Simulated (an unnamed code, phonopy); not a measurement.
Entries from a set of simulations; values are calculated unless marked as measured.

```cif
data_au
_symmetry_space_group_name_H-M 'Fm-3m'
_symmetry_Int_Tables_number 225
_cell_length_a 4.0481
_cell_length_b 4.0481
_cell_length_c 4.0481
_cell_angle_alpha 90.000
_cell_angle_beta 90.000
_cell_angle_gamma 90.000
_cell_volume 66.34
loop_
_atom_site_label
_atom_site_type_symbol
_atom_site_symmetry_multiplicity
_atom_site_Wyckoff_symbol
_atom_site_fract_x
_atom_site_fract_y
_atom_site_fract_z
_atom_site_occupancy
Au1 Au 4 a 0.00000 0.00000 0.00000 1
_calc_subject 'Au (Gold, Fm-3m): phonons against volume'
_calc_method 'DFT LDA, scalar-relativistic, plane waves, PAW; PAW set soft_1'
_calc_program 'unnamed code and phonopy 4.10.0'
_calc_settings_of_one_run 'cutoff 420 eV, 20×20×20 k-mesh, Methfessel-Paxton occupations, smearing width 0.2 eV, search for lower states off, 4×4×4 q-mesh, PAW set soft 1'
_calc_cost '14 runs, 8.2 min in all on 8 threads of Arm Neoverse V2, shared host (the runs of this entry)'
_calc_notes 'The database entry behind the starting cell differs from later determinations by our own check (0.1 to 0.3 % short, probably kX units). The fit leaves out the electrons’ free energy, which adds to C_P and to the expansion of a metal at high temperature.'
_calc_volume_expansion_coefficient_at_300_k '47.13 1e-6/K'
_calc_isothermal_bulk_modulus_at_300_k '173.7 GPa'
_calc_c_p_at_300_k '25.72 J/mol-atom/K'
_calc_grueneisen_parameter_at_300_k '3.382'
_calc_mean_mode_grueneisen_parameter_at_300_k '3.25'
```

[Logs are printed without paths, hosts, clocks, repeated set-up lines and the standing remarks that a program may print on its own settings, such as how far it seeks lower states.]

[Hosts, paths, dates, database ids (printed as entryN), source tags and the programs' standing remarks are cut or masked in the printed files.]

[A step with changed settings may run another functional than the one named; its input shows which.]
